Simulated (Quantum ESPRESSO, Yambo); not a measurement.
Two runs on InP (F-43m).

The database entry behind the starting cell differs from later determinations by our own check (0.1 to 0.3 % short, probably kX units), so it need not match the best structure at ambient conditions.

```xyz
2
Lattice="0.0000 2.9305 2.9305 2.9305 0.0000 2.9305 2.9305 2.9305 0.0000" Properties=species:S:1:pos:R:3 pbc="T T T"
In    0.0000    0.0000    0.0000
P     1.4652    1.4652    1.4652
```

The cell and positions come from the Crystallography Open Database and are kept as given unless a step says otherwise.

The first (Yambo, G0W0 on PBE, norm-conserving files, 4×4×4 mesh, 140 bands, screening to 142.9 eV, Godby-Needs plasmon pole) moved the gap on the mesh from 0.71 eV to 1.05 eV.

**Question.** What gap does the second give (Yambo, one-shot Hartree-Fock on PBE, norm-conserving files, 4×4×4 mesh, 140 bands, static)?

6.00 eV, that is +4.95 eV from the first. Without screening, exchange opens the gap far too much.

The 4×4×4 mesh is coarse for this cell, which bears on the long-range parts of exchange and screening.

The norm-conserving file of at least one element keeps a d shell over frozen s and p shells of the same row. Exchange with those shells is missing from the self-energy, an error of 0.3 to 0.9 eV in cases checked, whose sign depends on which edge lies on those atoms.

Measured cost of this study's runs, whether or not they are used above (InP, 2 atoms, cutoff 62 Ry), all on 4 MPI ranks of Arm Neoverse V1, shared host:

| program | run | level | k-mesh | bands | wall time |
| --- | --- | --- | --- | --- | --- |
| Quantum ESPRESSO's pw.x | SCF | PBE | 6×6×6 | – | 4 s |
| Quantum ESPRESSO's pw.x | states at fixed density | PBE | 4×4×4 | 332 | 29 s |

Each time is that of one step. Some steps read the files of earlier runs, which need not all be listed here.

[Paths, hosts, dates, memory and timing lines, banners, echoed tables and standing remarks are left out of the program output.]

[Logs are printed without paths, hosts, clocks, repeated set-up lines and the standing remarks that a program may print on its own settings, such as how far it seeks lower states.]

[Runs of the session that timed out or met a known fault of the program may be left out.]

[Hosts, paths, dates, database ids (printed as entryN), source tags and the programs' standing remarks are cut or masked in the printed files.]

[This study's Quantum ESPRESSO runs used version 7.5.]
